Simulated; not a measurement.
## MgF2 (P4_2/mnm): Ca_Mg, q = −1

How does the lattice of MgF2 (P4_2/mnm) respond to Ca_Mg at charge −1, and which states lie at the filling edge? The model is a cell of 72 host atoms with 1 Mg taken out and 1 Ca put in.

Program: an electronic-structure code. Level of theory: plane-wave PAW DFT, PBEsol; relaxation and single points of a defect supercell at fixed charge in a uniform background. Results are calculated unless marked as measured.

## (1) The starting structure

The cell holds 72 atoms: 23 Mg, 48 F and 1 Ca. Cell: a = 9.279 Å, b = 9.279 Å, c = 9.191 Å, α = 90.0°, β = 90.0°, γ = 90.0°. It derives from MgF2 (space group P4_2/mnm). Nearest the centre at fractional (0.500, 0.500, 0.667): Ca68 at 0.00 Å, F15 at 1.99 Å, F71 at 1.99 Å, F28 at 2.00 Å, F54 at 2.00 Å, F34 at 2.00 Å, F48 at 2.00 Å, Mg62 at 3.06 Å. The cell carries charge −1.

Structure file:

```xyz
72
Lattice="9.2787 0.0000 0.0000 0.0000 9.2787 0.0000 0.0000 0.0000 9.1909" Properties=species:S:1:pos:R:3 pbc="T T T"
Mg    2.3197    2.3197    1.5318
Mg    0.0000    0.0000    0.0000
F     3.2315    3.2315    0.0000
F     3.7276    0.9118    1.5318
F     1.4079    1.4079    0.0000
F     0.9118    3.7276    1.5318
Mg    2.3197    2.3197    4.5955
Mg    0.0000    0.0000    3.0636
F     3.2315    3.2315    3.0636
F     3.7276    0.9118    4.5955
F     1.4079    1.4079    3.0636
F     0.9118    3.7276    4.5955
Mg    2.3197    2.3197    7.6591
Mg    0.0000    0.0000    6.1273
F     3.2315    3.2315    6.1273
F     3.7276    0.9118    7.6591
F     1.4079    1.4079    6.1273
F     0.9118    3.7276    7.6591
Mg    2.3197    6.9591    1.5318
Mg    0.0000    4.6394    0.0000
F     3.2315    7.8709    0.0000
F     3.7276    5.5512    1.5318
F     1.4079    6.0472    0.0000
F     0.9118    8.3669    1.5318
Mg    2.3197    6.9591    4.5955
Mg    0.0000    4.6394    3.0636
F     3.2315    7.8709    3.0636
F     3.7276    5.5512    4.5955
F     1.4079    6.0472    3.0636
F     0.9118    8.3669    4.5955
Mg    2.3197    6.9591    7.6591
Mg    0.0000    4.6394    6.1273
F     3.2315    7.8709    6.1273
F     3.7276    5.5512    7.6591
F     1.4079    6.0472    6.1273
F     0.9118    8.3669    7.6591
Mg    6.9591    2.3197    1.5318
Mg    4.6394    0.0000    0.0000
F     7.8709    3.2315    0.0000
F     8.3669    0.9118    1.5318
F     6.0472    1.4079    0.0000
F     5.5512    3.7276    1.5318
Mg    6.9591    2.3197    4.5955
Mg    4.6394    0.0000    3.0636
F     7.8709    3.2315    3.0636
F     8.3669    0.9118    4.5955
F     6.0472    1.4079    3.0636
F     5.5512    3.7276    4.5955
Mg    6.9591    2.3197    7.6591
Mg    4.6394    0.0000    6.1273
F     7.8709    3.2315    6.1273
F     8.3669    0.9118    7.6591
F     6.0472    1.4079    6.1273
F     5.5512    3.7276    7.6591
Mg    6.9591    6.9591    1.5318
Mg    4.6394    4.6394    0.0000
F     7.8709    7.8709    0.0000
F     8.3669    5.5512    1.5318
F     6.0472    6.0472    0.0000
F     5.5512    8.3669    1.5318
Mg    6.9591    6.9591    4.5955
Mg    4.6394    4.6394    3.0636
F     7.8709    7.8709    3.0636
F     8.3669    5.5512    4.5955
F     6.0472    6.0472    3.0636
F     5.5512    8.3669    4.5955
Mg    6.9591    6.9591    7.6591
Ca    4.6394    4.6394    6.1273
F     7.8709    7.8709    6.1273
F     8.3669    5.5512    7.6591
F     6.0472    6.0472    6.1273
F     5.5512    8.3669    7.6591
```

Known beforehand: the electronic dielectric constant, (2.03, 2.03, 2.06), and the static one, (5.73, 5.73, 4.84), from a response run on this crystal (DFPT, PBEsol) at that run's own cell.

The cell's shortest repeat is 9.2 Å.

The total moment is held at 1 μB.

## (2) Geometry, PBEsol

Each atom starts 0.05 Å or so off its site in a random direction: a symmetric start keeps its symmetry, and would miss off-centre moves and Jahn–Teller distortions. Forces are taken at one point at (¼, ¼, ¼). The cell holds 1 electron more than the neutral one, with a uniform background that keeps it neutral on the whole. The electron count is odd, so at least one spin is unpaired; this run locks the moment at 1 μB.

Contents of qm1_M1.relax/input.yaml:

```yaml
crystal:
  lattice:
    - [4.63936861, 0.0, 0.0]
    - [0.0, 4.63936861, 0.0]
    - [0.0, 0.0, 3.06364118]
  atoms:
    - { symbol: Mg, position: [0.5, 0.5, 0.5] }
    - { symbol: Mg, position: [0.0, 0.0, 0.0] }
    - { symbol: F, position: [0.69653738, 0.69653738, 0.0] }
    - { symbol: F, position: [0.80346262, 0.19653738, 0.5] }
    - { symbol: F, position: [0.30346262, 0.30346262, 0.0] }
    - { symbol: F, position: [0.19653738, 0.80346262, 0.5] }
  supercell: [2, 2, 3]
  defects: [{ substitution: { at: 67, symbol: Ca } }]
total_charge: -1
basis:
  ecutwfc: 420
  xc_grid: 2
hamiltonian:
  xc: pbesol
  pseudopotentials: { kind: paw, paw: { folder: soft_1 }, xc_functional: pbe }
kpoints:
  mp_grid: { grid: [1, 1, 1], shift: [0.25, 0.25, 0.25] }
magnetization:
  spin_polarized: true
  initial_magnetization: 1
  spin_locking: { lock_magnetization: hard }
scf:
  occupations: { method: fixed }
  max_iter: 60
output:
  forces: true
  charged_corrections: { epsilon: [2.03, 2.03, 2.06], static_epsilon: [5.73, 5.73, 4.84] }
relax:
  f_tol: 0.02
  max_steps: 80
  random_displacement: { amplitude: 0.05, seed: 7694 }
checkpoint:
  write: "../qm1_M1.relax.run"
  compress: false
  write_wavefunctions: true
  write_every: 100000
```

Started as:

```console
dft run input.yaml --threads 4 --pin off --max-ram 7536MiB --backend cpu --events-out ev --progress --plain --runs-dir out
```

Numbers of over 12 decimals in the logs are rounded to 6 here.

What it wrote:

```text
[... repeated set-up lines and file paths are left out, and long positions are rounded to six places ...]
Engine: dft, aarch64-unknown-linux-gnu
Pseudopotentials: kind: paw
Pseudopotential: Mg, paw, valence charge 10, recommended cutoff 420 eV (normal), soft_1/Mg.paw
Pseudopotential: F, paw, valence charge 7, recommended cutoff 420 eV (normal), soft_1/F.paw
Pseudopotential: Ca, paw, valence charge 10, recommended cutoff 420 eV (normal), soft_1/Ca.paw
Functional definition: PBEsol
  exchange = pbesol_x
  correlation = pbesol_c
Crystal: 72 atoms, lattice volume = 791.292 Å³
Basis set: ecut = 420 eV, 15483 PW (Γ), exchange–correlation on 128×128×128 points (8 copies of the dense FFT grid, shifted against one another)
Bands: 361, of which v1, the nominal top of the filled ones, is band 289 counted from 1 (288 counted from 0)
Symmetry: 1 space group operations
k-points: 1
Non-local potential: Mg, projectors of the file, l = 0: 3, l = 1: 2, l = 2: 1
Non-local potential: F, projectors of the file, l = 0: 2, l = 1: 2, l = 2: 1
Non-local potential: Ca, projectors of the file, l = 0: 3, l = 1: 2, l = 2: 2
PAW form: soft (Blöchl's): semilocal exchange-correlation on the pseudo side does not see the compensation charge
PAW frozen core: Mg, regenerated for the run's functional, and the local potential with it (the file was generated under x = pbe(κ = 0.804, μ = 0.219515), c = pbe(β = 0.066725))
PAW frozen core: F, regenerated for the run's functional, and the local potential with it (the file was generated under x = pbe(κ = 0.804, μ = 0.219515), c = pbe(β = 0.066725))
PAW frozen core: Ca, regenerated for the run's functional, and the local potential with it (the file was generated under x = pbe(κ = 0.804, μ = 0.219515), c = pbe(β = 0.066725))
PAW one-centre angular grid: Mg, 110 points (default); XC on 64 Gauss nodes
PAW one-centre angular grid: F, 110 points (default); XC on 64 Gauss nodes
PAW one-centre angular grid: Ca, 110 points (default); XC on 64 Gauss nodes
Initial density: superposition of atomic densities (chi_scale 0.1, normalization cell, long waves kept (reshape's long-wave potential 0.17 eV rms))
Starting moments: Σ|m| = 1 μB on 72 of 72 sites
Initial wavefunctions: pseudopotential atomic-orbital guess
Functional: x = pbesol(κ = 0.804, μ = 0.123457), c = pbesol(β = 0.046)
SCF iter   1: F=—  HF=-84332.532231 eV  |F-HF|=—  |Δ(HF+E_count)|=         —  Δρ=6.47e-2 (↑6.47e-2 ↓6.06e-2)  dr2=1.06e2  dr2_m=4.66e-1  M=1.000 μB ∫|m|=1.083 μB  β_m=0.30  ethr=3.10e-3  ⟨swp⟩=7.0  Hψ=2208  notcnv=0  defer=136
preconditioner: auto → Resta (q_TF=auto, 2.588 Å⁻¹)  ε∞=3.0  [insulator: Δε(μ)=0.198 eV  Ē_g=18.166 eV  n_scr=250 (ndim 8)  ℏωp=25.8 eV  f_vac=0.002  ε∞_Penn≈3.0]
spin=Collinear: Resta preconditioning applied to the charge; magnetization (m = ρ↑ − ρ↓) channel mixes plain (no charge-response kernel on spin).
SCF iter   2: F=—  HF=-84309.381696 eV  |F-HF|=—  |Δ(HF+E_count)|=    2.32e1  Δρ=3.36e-2 (↑3.20e-2 ↓3.36e-2)  dr2=2.75e1  dr2_m=4.62e-2  M=1.000 μB ∫|m|=1.007 μB  β_m=0.42  ethr=3.10e-3  ⟨swp⟩=5.0  Hψ=1330  notcnv=0  defer=140
SCF iter   3: F=—  HF=-84302.727459 eV  |F-HF|=—  |Δ(HF+E_count)|=    6.65e0  Δρ=1.45e-2 (↑1.37e-2 ↓1.45e-2)  dr2=6.77e0  dr2_m=2.54e-3  M=1.000 μB ∫|m|=1.008 μB  β_m=0.57  ethr=3.10e-3  ⟨swp⟩=2.0  Hψ=1316  notcnv=0  defer=139
SCF iter   4: F=—  HF=-84301.113522 eV  |F-HF|=—  |Δ(HF+E_count)|=    1.61e0  Δρ=3.76e-3 (↑3.76e-3 ↓3.65e-3)  dr2=4.68e-1  dr2_m=7.68e-4  M=1.000 μB ∫|m|=1.020 μB  β_m=0.62  ethr=1.17e-3  ⟨swp⟩=3.5  Hψ=1204  notcnv=0  defer=140
SCF iter   5: F=—  HF=-84301.036908 eV  |F-HF|=—  |Δ(HF+E_count)|=   7.66e-2  Δρ=1.53e-3 (↑1.53e-3 ↓1.53e-3)  dr2=5.76e-2  dr2_m=4.31e-4  M=1.000 μB ∫|m|=1.020 μB  β_m=0.68  ethr=8.10e-5  ⟨swp⟩=4.5  Hψ=1315  notcnv=0  defer=141
SCF iter   6: F=—  HF=-84301.047586 eV  |F-HF|=—  |Δ(HF+E_count)|=   1.07e-2  Δρ=5.65e-4 (↑5.65e-4 ↓5.40e-4)  dr2=7.29e-3  dr2_m=4.17e-5  M=1.000 μB ∫|m|=1.019 μB  β_m=0.74  ethr=9.98e-6  ⟨swp⟩=2.0  Hψ=1171  notcnv=0  defer=141
SCF iter   7: F=—  HF=-84301.053663 eV  |F-HF|=—  |Δ(HF+E_count)|=   6.08e-3  Δρ=2.49e-4 (↑2.48e-4 ↓2.49e-4)  dr2=1.15e-3  dr2_m=5.07e-7  M=1.000 μB ∫|m|=1.018 μB  β_m=0.73  ethr=1.26e-6  ⟨swp⟩=2.0  Hψ=1054  notcnv=0  defer=141
SCF iter   8: F=—  HF=-84301.054140 eV  |F-HF|=—  |Δ(HF+E_count)|=   4.77e-4  Δρ=4.88e-5 (↑4.88e-5 ↓4.65e-5)  dr2=5.48e-5  dr2_m=8.21e-8  M=1.000 μB ∫|m|=1.018 μB  β_m=0.86  ethr=1.99e-7  ⟨swp⟩=2.0  Hψ=1077  notcnv=0  defer=140
SCF iter   9: F=-84301.054220 eV  HF=-84301.054222 eV  |F-HF|=1.95e-6  |Δ(HF+E_count)|=   8.21e-5  Δρ=1.81e-5 (↑1.81e-5 ↓1.78e-5)  dr2=5.88e-6  dr2_m=1.24e-8  M=1.000 μB ∫|m|=1.018 μB  ethr=1.73e-9  ⟨swp⟩=5.0  Hψ=2052  notcnv=0
SCF 1 converged in 9 iterations: F = -84301.054220 eV  dr2 = 5.88e-6
  greatest PAW one-centre occupation: 1.000 electrons in one spin orbital (limit 2), on the Mg atom at site 7 (counted from 0), in its partial waves of l = 0
relax step   1: F+E_penalty+E_count = -84301.05421997 eV  Δ(F+E_penalty+E_count) = +0.000e0 eV  max|allowed force component| = 2.711e0 eV/Å  Δτ_max = 0.0000 Å  (9 SCF iters, dr2 threshold 1.00e-5 eV, accepted)
[... the SCF cycles and remarks between the steps are left out from here to the last step ...]
relax step   2: F+E_penalty+E_count = -84302.58649090 eV  Δ(F+E_penalty+E_count) = -1.532e0 eV  max|allowed force component| = 1.069e0 eV/Å  Δτ_max = 0.1189 Å  (5 SCF iters, dr2 threshold 1.00e-4 eV, accepted)
relax step   3: F+E_penalty+E_count = -84303.22685543 eV  Δ(F+E_penalty+E_count) = -6.404e-1 eV  max|allowed force component| = 7.934e-2 eV/Å  Δτ_max = 0.1162 Å  (6 SCF iters, dr2 threshold 7.15e-5 eV, accepted)
SCF iter   1: F=—  HF=-84303.232056 eV  |F-HF|=—  |Δ(HF+E_count)|=         —  Δρ=7.58e-4 (↑7.40e-4 ↓7.58e-4)  dr2=7.71e-3  dr2_m=8.64e-6  M=1.000 μB ∫|m|=1.017 μB  β_m=0.30  ethr=1.16e-5  ⟨swp⟩=5.0  Hψ=1502  notcnv=0  defer=141
SCF iter   2: F=—  HF=-84303.231328 eV  |F-HF|=—  |Δ(HF+E_count)|=   7.28e-4  Δρ=5.42e-4 (↑5.28e-4 ↓5.42e-4)  dr2=4.02e-3  dr2_m=4.13e-6  M=1.000 μB ∫|m|=1.017 μB  β_m=0.65  ethr=1.34e-6  ⟨swp⟩=1.0  Hψ=772  notcnv=0  defer=138
SCF iter   3: F=—  HF=-84303.230668 eV  |F-HF|=—  |Δ(HF+E_count)|=   6.60e-4  Δρ=3.73e-5 (↑3.70e-5 ↓3.73e-5)  dr2=2.37e-5  dr2_m=5.18e-8  M=1.000 μB ∫|m|=1.017 μB  β_m=0.72  ethr=6.96e-7  ⟨swp⟩=2.0  Hψ=1124  notcnv=0  defer=141
SCF iter   4: F=—  HF=-84303.232551 eV  |F-HF|=—  |Δ(HF+E_count)|=   1.88e-3  Δρ=1.92e-5 (↑1.91e-5 ↓1.92e-5)  dr2=6.00e-6  dr2_m=7.41e-9  M=1.000 μB ∫|m|=1.017 μB  β_m=0.73  ethr=4.10e-9  ⟨swp⟩=2.0  Hψ=1165  notcnv=0  defer=132
SCF iter   5: F=—  HF=-84303.232551 eV  |F-HF|=—  |Δ(HF+E_count)|=   7.54e-7  Δρ=5.23e-6 (↑5.23e-6 ↓5.16e-6)  dr2=6.63e-7  dr2_m=5.27e-10  M=1.000 μB ∫|m|=1.017 μB  β_m=0.75  ethr=1.04e-9  ⟨swp⟩=2.0  Hψ=981  notcnv=0  defer=132
SCF iter   6: F=-84303.232552 eV  HF=-84303.232552 eV  |F-HF|=2.73e-8  |Δ(HF+E_count)|=   9.98e-8  Δρ=1.13e-6 (↑1.13e-6 ↓1.12e-6)  dr2=5.10e-8  dr2_m=5.33e-11  M=1.000 μB ∫|m|=1.017 μB  ethr=1.73e-11  ⟨swp⟩=3.5  Hψ=1885  notcnv=0
SCF 4 converged in 6 iterations: F = -84303.232552 eV  dr2 = 5.10e-8
relax step   4: F+E_penalty+E_count = -84303.23255161 eV  Δ(F+E_penalty+E_count) = -5.696e-3 eV  max|allowed force component| = 7.609e-3 eV/Å  Δτ_max = 0.0114 Å  (6 SCF iters, accepted)
NSCF: frozen V_eff on 1 k-points
the band table was solved once a step of the walk had ended and its energy, with any forces and stress, was formed, with the checks that follow a solve (3025 applications of the Hamiltonian). They found nothing against the state; [...]
SCF converged after 6 iterations
Stability checked in part: among states of this total moment the steps that led to this state did not find it unstable. No probe was made; neither looks for a lower state of another moment (fixed_total_moment; see scf.lower_state_search)
Magnetization: 1.0000 μB (289.0000 up, 288.0000 down)
Absolute magnetization: 1.0193 μB (∫|ρ↑−ρ↓|, with the PAW one-centre terms)
Spin contamination: 0.0002 ħ² per cell (⟨S²⟩ above its minimum at these occupations)
Per-site moments (μB) at R_I (Å): [(0.00366729, 0.819763), (0.00365692, 0.815278), (0.00234586, 0.822524), [... 69 left out ...]
Free energy (F): -84303.232552 eV
Harris-Foulkes:  -84303.232552 eV  (|F-HF|=2.73e-8)
Internal energy: -84303.232552 eV  (E = F + TS)
E sigma→0 (E₀):  -84303.232552 eV
Fermi energy:    9.784513 (↑ 9.784513, ↓ 2.237404) eV
--- Per-component energies (eV) ---
  E_band       = -9612.643648
  E_kinetic    = 11455.982678
  E_local      = -65417.951999  (includes V_loc(G=0)·N_el)
  E_nonlocal   = 8787.290728
  E_hartree    = 22903.321414
  E_xc         = -4420.811785
  E_vxc        = -5705.120821  (∫ρ·V_xc dr)
  E_paw        = -17028.203468  (= ΣΔE_a)
  E_vpaw       = -4539.517852  (= ΣTr[D̂ρ^β])
  E_aug_tail   = 0.029331  (compensation charges beyond the density's cutoff)
  E_ewald      = -40586.399327
  E_core_change = 3.509876  (= ΣΔE_core)
  E_smearing   = -0.000000  (= −TS)
  E_closure    = 0.000000  (closes the sum)
  E_deformation_potential = -13.073784  (in the stress; not in F)
  Σ components = -84303.232552   (vs F -84303.232552, Δ=0.00e0)
--- Forces (eV/Å), atoms counted from 1 ---
  atom   1  Mg     0.00588438    -0.00086262    -0.00013769
  atom   2  Mg     0.00325309    -0.00028081     0.00568845
  [... 12 atoms left out ...]
  atom  15  F     -0.00029903     0.00105924     0.00003124
  [... 12 atoms left out ...]
  atom  28  F     -0.00000241    -0.00048921     0.00003103
  [... 5 atoms left out ...]
  atom  34  F      0.00041456    -0.00099875    -0.00196764
  atom  35  F      0.00097941    -0.00159353     0.00047809
  [... 12 atoms left out ...]
  atom  48  F      0.00016709     0.00097827    -0.00082423
  [... 5 atoms left out ...]
  atom  54  F      0.00180866    -0.00126272     0.00100551
  [... 1 atom left out ...]
  atom  56  Mg    -0.00337933     0.00185823     0.00026381
  [... 5 atoms left out ...]
  atom  62  Mg    -0.00083896     0.00185826    -0.00438314
  [... 5 atoms left out ...]
  atom  68  Ca    -0.00304233     0.00095101     0.00620081
  [... 2 atoms left out ...]
  atom  71  F     -0.00000015     0.00087899    -0.00145652
  [... 1 atom left out ...]
  max |Σ_I F_I| component: 9.48e-5 eV/Å
--- Charged-cell corrections in eV (Makov–Payne, q = -1.000 e, ε = [5.730, 5.730, 4.840]) ---
  F (periodic)     = -84303.232552  (uncorrected; the corrections below are reported, never added to it)
  E_corr1          = +0.406973  (monopole, q²α_M/2ε̄L, of the cell on which ε is isotropic)
  F Makov-Payne    = -84302.825579  (F + E_corr1; no measured alignment; for a localised charge, not one spread in a band: unchecked)
  no potential alignment in this run, which stands beside a crystal: run the host's input off dft write-host-input, and read the two finished runs by dft place-levels (neither reads a slab, a wire or a sheet, whose cell leaves a vacuum)
--- Band table (eV) ---
  k-point 0 ↑: bands = ["-68.1388", "-68.1374", "-68.0843", "-68.0830", [... 353 left out ...] "17.8168", "17.8295", "17.8519", "17.8562"]
  k-point 0 ↓: bands = ["-68.1344", "-68.1331", "-68.0806", "-68.0792", [... 353 left out ...] "17.8848", "17.8872", "17.9083", "17.9169"]
--- Relaxed structure (4 steps of the walk, 4 accepted, 0 SCFs on fresh bases) ---
  F+E_penalty+E_count = -84303.23255161 eV   max|allowed force component| = 7.609e-3 eV/Å
  atoms:
    - { symbol: Mg, position: [0.249999, 0.250677, 0.166757] }
    - { symbol: Mg, position: [-0.000549, 7.241639471300335e-5, 0.001219] }
    [... 12 atoms left out ...]
    - { symbol: F, position: [0.335811, 0.336369, 0.666760] }
    [... 12 atoms left out ...]
    - { symbol: F, position: [0.395376, 0.603981, 0.480511] }
    [... 5 atoms left out ...]
    - { symbol: F, position: [0.395443, 0.604009, 0.853062] }
    - { symbol: F, position: [0.154729, 0.649535, 0.666797] }
    [... 12 atoms left out ...]
    - { symbol: F, position: [0.603348, 0.395957, 0.480558] }
    [... 5 atoms left out ...]
    - { symbol: F, position: [0.603411, 0.396088, 0.852982] }
    [... 1 atom left out ...]
    - { symbol: Mg, position: [0.499502, 0.500038, 0.006025] }
    [... 5 atoms left out ...]
    - { symbol: Mg, position: [0.499438, 0.500016, 0.327576] }
    [... 5 atoms left out ...]
    - { symbol: Ca, position: [0.499503, 0.500140, 0.666733] }
    [... 2 atoms left out ...]
    - { symbol: F, position: [0.663275, 0.663767, 0.666865] }
    [... 1 atom left out ...]
```

Run time: 2.2 min. Hardware: 4 threads of Arm Neoverse V1, shared host; peak memory 3.2 GiB; 8.6 min of CPU time.

Step by step:

| step | energy less that of the first step (eV) | largest force component (eV/Å) |
| --- | --- | --- |
| 1 | 0.0000 | 2.7105 |
| 2 | -1.5323 | 1.0695 |
| 3 | -2.1726 | 0.0793 |
| 4 | -2.1783 | 0.0076 |

The atoms that moved most (Å, from the sites as typed, ahead of the random displacement, the mean shift of all atoms taken out):

| atom | dx | dy | dz | length |
| --- | --- | --- | --- | --- |
| F28 | -0.054 | 0.053 | -0.180 | 0.195 |
| F34 | -0.053 | 0.053 | 0.180 | 0.195 |
| F48 | 0.052 | -0.054 | -0.180 | 0.195 |
| F54 | 0.053 | -0.053 | 0.179 | 0.194 |
| F71 | 0.112 | 0.111 | 0.001 | 0.158 |
| F15 | -0.110 | -0.111 | 0.000 | 0.156 |
| Mg67 | 0.048 | 0.046 | 0.018 | 0.069 |
| Mg61 | 0.047 | 0.047 | -0.017 | 0.069 |

The largest force component ends at 0.0076 eV/Å, within the tolerance of 0.02 eV/Å. The energy fell by 2.18 eV, counted from the randomly displaced start.

Neighbours of Ca68 at the end:

| atom | distance (Å) |
| --- | --- |
| F71 | 2.148 |
| F15 | 2.149 |
| F48 | 2.189 |
| F28 | 2.189 |
| F54 | 2.189 |
| F34 | 2.190 |
| Mg62 | 3.117 |
| Mg56 | 3.118 |

(Part 1 of 2 ends here.)

[Logs are printed without paths, hosts, clocks, repeated set-up lines and the standing remarks that a program may print on its own settings, such as how far it seeks lower states.]

[Hosts, paths, dates, database ids (printed as entryN), source tags and the programs' standing remarks are cut or masked in the printed files.]

[A defect's name tells the site on which it was built; relaxed atoms can leave that site.]

[For some hosts the program warned that the k-mesh of the response run may be too coarse for force constants and the static dielectric constant; such warnings are not shown here.]
